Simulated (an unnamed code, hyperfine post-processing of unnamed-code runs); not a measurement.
**Hyperfine shifts in Ba2Fe2S2OF2 from spin-polarised DFT**

How far does Fe shift the 19F, 17O and 137Ba resonances of Ba2Fe2S2OF2 at 298 K?

Method: DFT, PBEsol+U, plane-wave PAW, default files (PAW set soft_2), collinear spin, scalar-relativistic, in the unnamed code.

**1. The structure**

The structure is tetragonal, space group I4/mmm (No. 139). Conventional cell: a = 4.124 Å, b = 4.124 Å, c = 19.088 Å, α = 90.00°, β = 90.00°, γ = 90.00°. Ba has 4 F at 2.60 Å and 1 O at 3.18 Å and 4 S at 3.29 Å nearest. Fe has 2 O at 2.06 Å and 4 S at 2.65 Å nearest. S has 4 Fe at 2.65 Å and 4 Ba at 3.29 Å nearest. Nearest to F lie 4 Ba at 2.60 Å. O has 4 Fe at 2.06 Å and 2 Ba at 3.18 Å nearest. Farther neighbours and most contacts between anions are not listed.

The cell is an entry of the Crystallography Open Database; it need not be the form that is stable at ambient conditions. The atoms were relaxed beforehand at this level of theory at fixed cell, with all moments parallel.

**2. All moments parallel**

With all Fe moments parallel, the spin density at each nucleus is that of the fully magnetised paramagnet. A Hubbard U holds the open shell closer to the ion than the plain functional does, which changes how much spin reaches the ligands.

The input, input.yaml:

```yaml
crystal:
  lattice:
    - [-2.061885, 2.061885, 9.54425]
    - [2.061885, -2.061885, 9.54425]
    - [2.061885, 2.061885, -9.54425]
  atoms:
    - { symbol: Ba, position: [0.333386551, 0.333386551, 0.0] }
    - { symbol: Ba, position: [0.666613449, 0.666613449, 0.0] }
    - { symbol: Fe, position: [0.5, 0.0, 0.5], spin: 4.0 }
    - { symbol: Fe, position: [0.0, 0.5, 0.5], spin: 4.0 }
    - { symbol: S, position: [0.9129744316, 0.9129744316, 0.0] }
    - { symbol: S, position: [0.0870255684, 0.0870255684, 0.0] }
    - { symbol: F, position: [0.75, 0.25, 0.5] }
    - { symbol: F, position: [0.25, 0.75, 0.5] }
    - { symbol: O, position: [0.5, 0.5, 0.0] }
magnetization:
  spin_polarized: true
kpoints:
  mp_grid: { grid: [7, 7, 7] }
scf:
  lower_state_search: "off"
  occupations: { method: fermi_dirac, width: 0.02 }
hamiltonian:
  xc: pbesol
  hubbard: [{ species: Fe, l: d, u_eff: 4 }]
output:
  efg:
    contact_densities: true
    quadrupole_moments_barn: { Ba: 0.236, S: -0.0694, O: -0.02558 }
  forces: false
  write_density: true
  write_potential: true
  elf: true
  volumetric_format: npy
```

Started as:

```bash
dft run input.yaml --threads 4 --pin off --max-ram 8192MiB --backend cpu --events-out ev --progress --plain --runs-dir out
```

Numbers of over 12 decimals in the logs are rounded to 6 here.

The program printed:

```text
[a pick of lines, long numbers rounded; other set-up, energy and force rows are left out]
Functional definition: PBEsol
Crystal: 9 atoms, lattice volume = 162.305 Å³
Basis set: ecut = 420 eV, 3179 PW (Γ), FFT grids on a1−a2, a2, a1+a3
Symmetry: 16 space group operations
Magnetic group: BNS 139.531 (UNI 1191), of the structure as read, at distance tolerance 5.5e-5 Å
k-points: 40 of 343
Functional: x = pbesol(κ = 0.804, μ = 0.123457), c = pbesol(β = 0.046)
SCF iter   1: F=—  HF=-24647.468030 eV  |F-HF|=—  |Δ(HF+E_count)|=         —  Δρ=4.25e-1 (↑2.53e-1 ↓4.25e-1)  dr2=1.84e3  dr2_m=3.53e1  M=0.482 μB ∫|m|=0.779 μB  β_m=0.30  ethr=3.10e-3  ⟨swp⟩=9.2  Hψ=22070  notcnv=0  defer=4
preconditioner: auto → Kerker (q_TF=auto, 2.445 Å⁻¹)  [metal: Δε(μ)=0.003 eV  Ē_g=12.467 eV  σ=0.020 eV  W_gap=0.03  n_scr=42 (ndim 8)  ℏωp=23.3 eV  f_vac=0.000  D(μ)=3.45/eV (n_scr^D=20)]
SCF iter   2: F=—  HF=-24578.588298 eV  |F-HF|=—  |Δ(HF+E_count)|=    6.89e1  Δρ=1.34e-1 (↑1.34e-1 ↓1.27e-1)  dr2=7.17e1  dr2_m=1.89e-1  M=8.061 μB ∫|m|=8.284 μB  β_m=0.30  ethr=3.10e-3  ⟨swp⟩=5.4  Hψ=19182  notcnv=0  defer=629
SCF iter   3: F=—  HF=-24564.806109 eV  |F-HF|=—  |Δ(HF+E_count)|=    1.38e1  Δρ=5.98e-2 (↑5.06e-2 ↓5.98e-2)  dr2=1.63e1  dr2_m=1.86e-1  M=8.000 μB ∫|m|=8.072 μB  β_m=0.30  ethr=3.10e-3  ⟨swp⟩=4.7  Hψ=11384  notcnv=0  defer=452
SCF iter   4: F=—  HF=-24562.825207 eV  |F-HF|=—  |Δ(HF+E_count)|=    1.98e0  Δρ=2.98e-2 (↑1.96e-2 ↓2.98e-2)  dr2=7.41e0  dr2_m=1.81e-1  M=8.000 μB ∫|m|=8.035 μB  β_m=0.41  ethr=3.10e-3  ⟨swp⟩=2.9  Hψ=9471  notcnv=0  defer=508
SCF iter   5: F=—  HF=-24562.741969 eV  |F-HF|=—  |Δ(HF+E_count)|=   8.32e-2  Δρ=2.10e-2 (↑9.50e-3 ↓2.10e-2)  dr2=5.07e0  dr2_m=1.42e-1  M=8.000 μB ∫|m|=8.037 μB  β_m=0.46  ethr=3.10e-3  ⟨swp⟩=2.3  Hψ=8417  notcnv=0  defer=509
SCF iter   6: F=—  HF=-24562.962713 eV  |F-HF|=—  |Δ(HF+E_count)|=   2.21e-1  Δρ=1.18e-2 (↑9.71e-3 ↓1.18e-2)  dr2=2.78e0  dr2_m=1.63e-2  M=8.000 μB ∫|m|=8.026 μB  β_m=0.59  ethr=3.10e-3  ⟨swp⟩=3.6  Hψ=8069  notcnv=0  defer=513
SCF iter   7: F=—  HF=-24562.188700 eV  |F-HF|=—  |Δ(HF+E_count)|=   7.74e-1  Δρ=1.39e-2 (↑4.13e-3 ↓1.39e-2)  dr2=9.39e-1  dr2_m=6.92e-2  M=8.000 μB ∫|m|=8.023 μB  β_m=0.67  ethr=3.10e-3  ⟨swp⟩=5.1  Hψ=9187  notcnv=0  defer=467
SCF iter   8: F=—  HF=-24562.408657 eV  |F-HF|=—  |Δ(HF+E_count)|=   2.20e-1  Δρ=5.96e-3 (↑3.78e-3 ↓5.96e-3)  dr2=8.98e-1  dr2_m=9.36e-3  M=8.000 μB ∫|m|=8.022 μB  β_m=0.83  ethr=1.12e-3  ⟨swp⟩=2.3  Hψ=5036  notcnv=0  defer=466
SCF iter   9: F=—  HF=-24562.200242 eV  |F-HF|=—  |Δ(HF+E_count)|=   2.08e-1  Δρ=2.51e-3 (↑1.55e-3 ↓2.51e-3)  dr2=6.64e-2  dr2_m=1.39e-3  M=8.000 μB ∫|m|=8.020 μB  β_m=0.92  ethr=1.07e-3  ⟨swp⟩=5.6  Hψ=8962  notcnv=0  defer=470
SCF iter  10: F=—  HF=-24562.193004 eV  |F-HF|=—  |Δ(HF+E_count)|=   7.24e-3  Δρ=2.06e-3 (↑1.82e-3 ↓2.06e-3)  dr2=1.51e-2  dr2_m=4.93e-4  M=8.000 μB ∫|m|=8.022 μB  β_m=0.81  ethr=7.90e-5  ⟨swp⟩=5.8  Hψ=10129  notcnv=0  defer=464
[...]
SCF iter  12: F=—  HF=-24562.191356 eV  |F-HF|=—  |Δ(HF+E_count)|=   5.55e-5  Δρ=2.10e-4 (↑1.78e-4 ↓2.10e-4)  dr2=2.14e-4  dr2_m=1.19e-5  M=8.000 μB ∫|m|=8.023 μB  β_m=0.92  ethr=2.91e-6  ⟨swp⟩=2.4  Hψ=7348  notcnv=0  defer=461
SCF iter  13: F=—  HF=-24562.191460 eV  |F-HF|=—  |Δ(HF+E_count)|=   1.04e-4  Δρ=1.01e-4 (↑6.02e-5 ↓1.01e-4)  dr2=2.88e-5  dr2_m=2.91e-6  M=8.000 μB ∫|m|=8.023 μB  β_m=0.96  ethr=2.55e-7  ⟨swp⟩=2.1  Hψ=7027  notcnv=0  defer=461
SCF iter  14: F=—  HF=-24562.191689 eV  |F-HF|=—  |Δ(HF+E_count)|=   2.29e-4  Δρ=5.77e-5 (↑4.98e-5 ↓5.77e-5)  dr2=1.49e-5  dr2_m=3.13e-7  M=8.000 μB ∫|m|=8.023 μB  β_m=0.88  ethr=3.43e-8  ⟨swp⟩=2.0  Hψ=7670  notcnv=0  defer=459
SCF iter  15: F=—  HF=-24562.191688 eV  |F-HF|=—  |Δ(HF+E_count)|=   4.70e-7  Δρ=2.13e-5 (↑2.13e-5 ↓2.00e-5)  dr2=1.62e-6  dr2_m=7.44e-8  M=8.000 μB ∫|m|=8.023 μB  β_m=0.94  ethr=1.77e-8  ⟨swp⟩=2.0  Hψ=7425  notcnv=0  defer=459
SCF iter  16: F=—  HF=-24562.191689 eV  |F-HF|=—  |Δ(HF+E_count)|=   1.56e-7  Δρ=6.99e-6 (↑4.42e-6 ↓6.99e-6)  dr2=1.91e-7  dr2_m=1.31e-8  M=8.000 μB ∫|m|=8.023 μB  β_m=0.97  ethr=1.93e-9  ⟨swp⟩=2.0  Hψ=7406  notcnv=0  defer=459
iter 17 met the thresholds in force, and the SCF goes on: an eigenvalue changes by 0.73 meV, over its tolerance of 0.50 meV (output.eigenvalues, Limitations)
SCF iter  17: F=-24562.191689 eV  HF=-24562.191689 eV  |F-HF|=6.90e-8  |Δ(HF+E_count)|=   5.87e-8  Δρ=4.87e-6 (↑4.30e-6 ↓4.87e-6)  dr2=8.78e-8  dr2_m=1.67e-9  M=8.000 μB ∫|m|=8.023 μB  β_m=0.86  ethr=1.19e-10  ⟨swp⟩=13.3  Hψ=23369  notcnv=0
iter 18 met the thresholds in force, and the SCF goes on: an eigenvalue changes by 0.07 meV, over its tolerance of 0.06 meV (output.eigenvalues, Limitations)
SCF iter  18: F=-24562.191689 eV  HF=-24562.191689 eV  |F-HF|=1.66e-9  |Δ(HF+E_count)|=   1.38e-8  Δρ=1.46e-6 (↑9.18e-7 ↓1.46e-6)  dr2=5.71e-9  dr2_m=4.44e-10  M=8.000 μB ∫|m|=8.023 μB  β_m=1.00  ethr=1.05e-10  ⟨swp⟩=1.1  Hψ=11337  notcnv=0
SCF iter  19: F=-24562.191689 eV  HF=-24562.191689 eV  |F-HF|=1.44e-8  |Δ(HF+E_count)|=   8.02e-9  Δρ=1.80e-6 (↑1.70e-6 ↓1.80e-6)  dr2=1.55e-8  dr2_m=1.63e-10  M=8.000 μB ∫|m|=8.023 μB  ethr=6.80e-12  ⟨swp⟩=2.0  Hψ=12466  notcnv=0
SCF 1 converged in 19 iterations: F = -24562.191689 eV  dr2 = 1.55e-8
SCF converged after 19 iterations
an eigenvalue changed by more than its tolerance at an iteration that met the thresholds in force, so the SCF went on 2 times, its first undamped step at iteration 18: the last check found none over its tolerance
Magnetization: 8.0000 μB (46.0000 up, 38.0000 down)
Absolute magnetization: 8.0225 μB (∫|ρ↑−ρ↓|, with the PAW one-centre terms)
Per-site moments (μB) at R_I (Å): [(0.0073189, 1.074478), (0.0073189, 1.074478), (3.336047, 0.850528), (3.336047, 0.850528), (0.123313, 1.092223), (0.123313, 1.092223), (0.00180437, 1.074478), (0.00180437, 1.074478), (0.203605, 0.850528)]
Free energy (F): -24562.191689 eV
Fermi energy:    9.374822 eV
--- PAW observables at the nuclei: V_zz in 10²¹ V/m², potentials from the cell's mean, atoms counted from 1 ---
  atom   1  Ba V_zz =    -2.779994   η = 0.0000   by run symmetry: allowed   C_q = -15.8639 MHz
            electrostatic potential = -9624.501084 V   contact ρ = 2062634.275358 e/Å³   contact ρ_s (e/Å³): all electrons +0.572428, valence +0.556948
  atom   2  Ba V_zz =    -2.779994   η = 0.0000   by run symmetry: allowed   C_q = -15.8639 MHz
            electrostatic potential = -9624.501084 V   contact ρ = 2062634.275358 e/Å³   contact ρ_s (e/Å³): all electrons +0.572428, valence +0.556948
  atom   3  Fe V_zz =   +12.970373   η = 0.0400   by run symmetry: allowed
            electrostatic potential = -3204.306815 V   contact ρ = 100333.817374 e/Å³   contact ρ_s (e/Å³): all electrons -3.113730, valence +5.608969
  atom   4  Fe V_zz =   +12.970373   η = 0.0400   by run symmetry: allowed
            electrostatic potential = -3204.306815 V   contact ρ = 100333.817374 e/Å³   contact ρ_s (e/Å³): all electrons -3.113730, valence +5.608969
  atom   5  S  V_zz =    -2.884431   η = 0.0000   by run symmetry: allowed   C_q = +4.8403 MHz
            electrostatic potential = -1636.552830 V   contact ρ = 19699.342146 e/Å³   contact ρ_s (e/Å³): all electrons +1.476457, valence +1.502974
  atom   6  S  V_zz =    -2.884431   η = 0.0000   by run symmetry: allowed   C_q = +4.8403 MHz
            electrostatic potential = -1636.552830 V   contact ρ = 19699.342146 e/Å³   contact ρ_s (e/Å³): all electrons +1.476457, valence +1.502974
  atom   7  F  V_zz =    +1.350007   η = 0.0000   by run symmetry: allowed
            electrostatic potential = -741.045218 V   contact ρ = 3109.612970 e/Å³   contact ρ_s (e/Å³): all electrons +0.013268, valence +0.016892
  atom   8  F  V_zz =    +1.350007   η = 0.0000   by run symmetry: allowed
            electrostatic potential = -741.045218 V   contact ρ = 3109.612970 e/Å³   contact ρ_s (e/Å³): all electrons +0.013268, valence +0.016892
  atom   9  O  V_zz =    -4.572010   η = 0.0000   by run symmetry: allowed   C_q = +2.8279 MHz
            electrostatic potential = -624.355108 V   contact ρ = 2143.657163 e/Å³   contact ρ_s (e/Å³): all electrons +1.801456, valence +2.114198
--- Band table (eV; the first three rows and the last of 80) ---
  k-point 0 ↑: bands = ["-79.9589", "-79.9512", "-47.0506", "-47.0506", "-45.7277", "-45.7277", "-45.5940", "-45.5858", "-17.5521", "-17.3193", "-13.7331", "-13.6122", "-9.6008", "-3.5943", "-3.2578", "-2.6372", "-2.6372", "-2.3881", "-2.3881", "-1.9967", "-1.8542", "2.7773", "3.2525", "3.2525", "3.3602", "3.9958", "4.1537", "4.1537", "4.1740", "4.2484", "4.2484", "4.2543", "4.2913", "4.2913", "4.5890", "4.8026", "5.1613", "5.1613", "5.4723", "5.5173", "6.8408", "7.5212", "7.5212", "7.9643", "8.5898", "8.5898", "11.5406", "11.8241", "11.9724", "13.8749", "13.9426", "14.4188", "14.9952", "15.2501", "15.3790", "15.6328"]
  k-point 1 ↑: bands = ["-79.9580", "-79.9518", "-47.0556", "-47.0459", "-45.7326", "-45.7234", "-45.5932", "-45.5866", "-17.4993", "-17.3073", "-13.7540", "-13.6607", "-9.5030", "-3.6172", "-3.3830", "-2.6171", "-2.5835", "-2.5179", "-2.2764", "-2.1154", "-1.8887", "2.6642", "3.0068", "3.1171", "3.3886", "3.3981", "3.7963", "3.9566", "4.0405", "4.1807", "4.2159", "4.2990", "4.3780", "4.4812", "4.9979", "5.0418", "5.2782", "5.3578", "5.5105", "5.8932", "6.7727", "7.4683", "7.6873", "7.9169", "8.0516", "8.4233", "12.4921", "12.6651", "12.7356", "13.5991", "14.0235", "14.3129", "14.3722", "14.7739", "14.8740", "15.0061"]
  k-point 2 ↑: bands = ["-79.9565", "-79.9536", "-47.0667", "-47.0352", "-45.7433", "-45.7134", "-45.5915", "-45.5883", "-17.3762", "-17.2810", "-13.8064", "-13.7670", "-9.2724", "-3.4733", "-3.4180", "-2.7889", "-2.6316", "-2.5904", "-2.4656", "-2.1266", "-2.0744", "1.9256", "1.9657", "2.7794", "3.2399", "3.5409", "3.7792", "3.9658", "4.1705", "4.1985", "4.2641", "4.5813", "4.7312", "4.7351", "4.7369", "4.9620", "5.1343", "5.2991", "5.7175", "6.3731", "6.7650", "7.1491", "7.4128", "8.0273", "8.2649", "8.6131", "12.5805", "14.0209", "14.4207", "14.4280", "14.4452", "14.5065", "14.5546", "14.8272", "14.8799", "15.4515"]
  k-point 39 ↓: bands = ["-75.8484", "-75.8412", "-42.3990", "-42.3987", "-41.9812", "-41.9810", "-41.9352", "-41.9265", "-17.5169", "-17.3067", "-13.7396", "-13.6341", "-8.9547", "-3.4489", "-3.1455", "-2.5959", "-2.5890", "-2.3694", "-2.3596", "-2.1120", "-1.6700", "4.0068", "4.2258", "4.2366", "4.2367", "4.6292", "4.8190", "5.0757", "5.0964", "5.1345", "5.7272", "6.9834", "6.9859", "7.1324", "7.5239", "7.6652", "7.9049", "8.0639", "10.1795", "11.1067", "11.4837", "11.5929", "11.9237", "12.0333", "12.3504", "12.4709", "12.5392", "12.9067", "13.3802", "13.5441", "14.3449", "14.6309", "14.9225", "15.0269", "15.0874", "15.1997"]
Occupation matrices written to <dir>
```

Run time: 62 s. Hardware: 4 threads of Arm Neoverse N1, shared host; peak memory 1.1 GiB.

The cell holds 8.00 μB on 2 Fe, so S = 2.00. The contact field is B = (2μ₀/3) μB ρ_s, 7.769 T for 1 e/Å³, and A_iso = γB/(2πS) sums over all ions. The valence part leaves out the polarisation of the shells that the files keep in the core (H has none; for Li and Na most or all inner electrons count as valence):

```
site  atom  atoms in cell                                           links to Fe  field (T)  valence part (T)  A_iso (MHz)
   F     7              2                                    no Fe within 3.2 Å      0.103             0.131         2.07
   O     9              1                              bonded to 4 Fe at 2.06 Å       14.0              16.4        -40.4
  Ba     1              2  12 Fe through links of 79° (8), 90° (4) and 141° (8)       4.45              4.33         10.6
   S     5              2                              bonded to 4 Fe at 2.65 Å       11.5              11.7         18.8
```

**3. One ion reversed at a time**

Above the ordering point the moments are not free: their couplings set the Weiss constant, which scales every shift. Reversing one ion measures these couplings, and shows at once how much of each shift that ion sends.

Edit input.yaml of step 2 so:

```diff
@@ -8,4 +8,4 @@
     - { symbol: Ba, position: [0.666613449, 0.666613449, 0.0] }
-    - { symbol: Fe, position: [0.5, 0.0, 0.5], spin: 4.0 }
-    - { symbol: Fe, position: [0.0, 0.5, 0.5], spin: 4.0 }
+    - { symbol: Fe, position: [0.5, 0.0, 0.5], spin: -3.3 }
+    - { symbol: Fe, position: [0.0, 0.5, 0.5], spin: 3.3 }
     - { symbol: S, position: [0.9129744316, 0.9129744316, 0.0] }
@@ -30,5 +30 @@
   forces: false
-  write_density: true
-  write_potential: true
-  elf: true
-  volumetric_format: npy
```

The program printed:

```text
[a pick of lines, long numbers rounded; other set-up, energy and force rows are left out]
[...]
atom   1  Ba V_zz =    -2.735909   η = 0.0000   by run symmetry: allowed   C_q = -15.6123 MHz
[...]
atom   2  Ba V_zz =    -2.735909   η = 0.0000   by run symmetry: allowed   C_q = -15.6123 MHz
[...]
atom   3  Fe V_zz =   +13.489751   η = 0.2110   by run symmetry: allowed
[...]
atom   4  Fe V_zz =   +13.489751   η = 0.2110   by run symmetry: allowed
[...]
atom   5  S  V_zz =    -2.265373   η = 0.0000   by run symmetry: allowed   C_q = +3.8015 MHz
[...]
atom   6  S  V_zz =    -2.265373   η = 0.0000   by run symmetry: allowed   C_q = +3.8015 MHz
[...]
atom   7  F  V_zz =    +1.346391   η = 0.0000   by run symmetry: allowed
[...]
atom   8  F  V_zz =    +1.346391   η = 0.0000   by run symmetry: allowed
[...]
atom   9  O  V_zz =    -4.942078   η = 0.0000   by run symmetry: allowed   C_q = +3.0568 MHz
[...]
Occupation matrices written to <dir>
```

Elapsed: 90 s, on 4 threads; peak memory 1.4 GiB; 5.8 min of CPU time.

The parallel state has -24562.1917 eV at zero smearing. Each flip reverses one ion with all its periodic images. It gives an energy and, by half the change of the contact field, the share of that set of ions in each shift at 298 K (ppm; atoms of one site can get unlike shares):

```
atom reversed  energy (eV)  change (meV)    F      O     Ba      S
          Fe3  -24562.2859         -94.2  232  31500  10000  25900
```

In mean-field theory Θ = ΔE (S + 1) / (6 S k_B): Θ = -273 K. Couplings between an ion and its own images are missing, but in this cell they lie beyond the nearest magnetic neighbours. Θ = 0 is used for the shifts.

**4. Cost against result**

Spin transfer to the ligands hangs on how far the functional delocalises the open shell, so other levels show how much the fields depend on it.

Contact fields (T) with all moments parallel; times on 4 threads of Arm Neoverse N1, shared host. Each level takes the cutoff that its files ask for.

```csv
level,moment (μB),time,F,O,Ba,S
PBEsol +U Fe 4 eV,8.00,62 s,0.103,14.0,4.45,11.5
r2SCAN (gap closed),8.00,87 s,0.101,18.3,4.93,15.2
PBEsol +U Fe 3 eV,8.00,53 s,0.111,14.7,4.83,12.0
```

**5. Shifts at temperature**

The shift is δ = B · g μB (S + 1) / (3 k_B (T − Θ)) with g = 2; at 298 K and Θ = 0 K one tesla gives 4508 ppm. The anisotropy is a sum over point dipoles on the Fe ions, scaled alike; on atoms bound to Fe, spin in their own p shell adds an anisotropy that this leaves out.

```
site  nucleus  δ_iso (ppm)  with the calculated Θ  reduced anisotropy (ppm)  asymmetry
   F      19F          465                    242                      1730       0.00
   O      17O        63100                  32900                     -9410       0.00
  Ba    137Ba        20000                  10500                      1620       0.00
   S      33S        51700                  27000                      -272       0.00
```

The reduced anisotropy is δ_zz − δ_iso, with zz the principal value farthest from δ_iso. The Weiss constant adds its own doubt: exchange couplings from semilocal functionals with a U can miss even their sign, and a Θ lower by 100 K would lower every shift by 25 %.

19F MAS at 7.05 T (282.5 MHz), 20 kHz, 298 K; contact and dipolar shift alone, no orbital or quadrupolar part; the isotropic lines and the strongest sidebands, 30 of 42 lines. Lines of the NMR spectrum (strongest = 100):

```csv
position (ppm),label,intensity
-455.5,F -13,25
-384.7,F -12,64
-313.9,F -11,100
-243.1,F -10,89
-172.3,F -9,72
-101.6,F -8,50
-30.8,F -7,25
40.0,F -6,24
110.8,F -5,29
181.6,F -4,42
252.4,F -3,36
323.1,F -2,23
393.9,F -1,22
464.7,F centre,26
535.5,F +1,33
606.3,F +2,20
677.1,F +3,18
747.9,F +4,29
818.6,F +5,21
960.2,F +7,27
1031.0,F +8,19
1172.6,F +10,26
1243.3,F +11,16
1314.1,F +12,20
1455.7,F +14,20
1526.5,F +15,19
1597.3,F +16,16
1809.6,F +19,18
1880.4,F +20,20
1951.2,F +21,19
```

137Ba MAS at 7.05 T (33.6 MHz), 20 kHz, 298 K; contact and dipolar shift alone, no orbital or quadrupolar part; lines under 1.5 % of the strongest are left out. Lines of the NMR spectrum (strongest = 100):

```
position (ppm)      label  intensity
       18263.0      Ba -3        1.8
       18858.6      Ba -2         14
       19454.1      Ba -1         95
       20049.7  Ba centre        100
       20645.2      Ba +1         38
       21240.8      Ba +2         32
       21836.3      Ba +3        6.5
       22431.9      Ba +4        1.6
```

**6. Outcome**

```json
{
  "spin of Fe": "2.00",
  "Weiss constant, mean field (rough, not used)": "-273 K",
  "19F contact shift at 298 K, Θ = 0 K": "465 ppm",
  "17O contact shift at 298 K, Θ = 0 K": "63100 ppm",
  "137Ba contact shift at 298 K, Θ = 0 K": "20000 ppm",
  "33S contact shift at 298 K, Θ = 0 K": "51700 ppm"
}
```

**Reading.** At 298 K the Fe moments shift 19F on F by 465 ppm, 17O on O by 63100 ppm, 137Ba on Ba by 20000 ppm and 33S on S by 51700 ppm, scaled with a pure Curie law. No measured Weiss constant is at hand, and the one from single flips is too rough to scale with, so the shifts are given for a pure Curie law; the couplings found are strong, so their size is uncertain by a factor of two or more. The calculated Θ of -273 K would multiply them by 0.52. Over the levels shown that keep the moment and carry no mark, the field at F runs from 0.103 T (PBEsol +U Fe 4 eV) to 0.111 T (PBEsol +U Fe 3 eV). 2 further runs of this session (trial settings, or flips that did not finish) are not shown. All this holds only well above the ordering temperature and the strongest exchange, neither of which is computed. The orbital (chemical) shift and the pseudocontact shift from g anisotropy are not included. The moment is taken as spin only; Fe in this state can carry an orbital part, which raises the real effective moment. Couplings this strong may order the moments above this temperature, where no paramagnetic shift is seen. For anions bound to the magnetic ion the point-dipole anisotropy lacks the spin in their own p orbitals, and their lines are broad and relax fast. On F total and valence fields differ by over a quarter of the total (by up to 0.27 times the total); that core part hangs on the functional and on the program's treatment of the cores, and where it exceeds the total neither size nor sign of the shift is settled. The dipole sum is for a spherical crystallite; bulk susceptibility, which broadens real lines, and quadrupolar couplings are left out.

[Logs are printed without paths, hosts, clocks, repeated set-up lines and the standing remarks that a program may print on its own settings, such as how far it seeks lower states.]

[Hosts, paths, dates, database ids (printed as entryN), source tags and the programs' standing remarks are cut or masked in the printed files.]
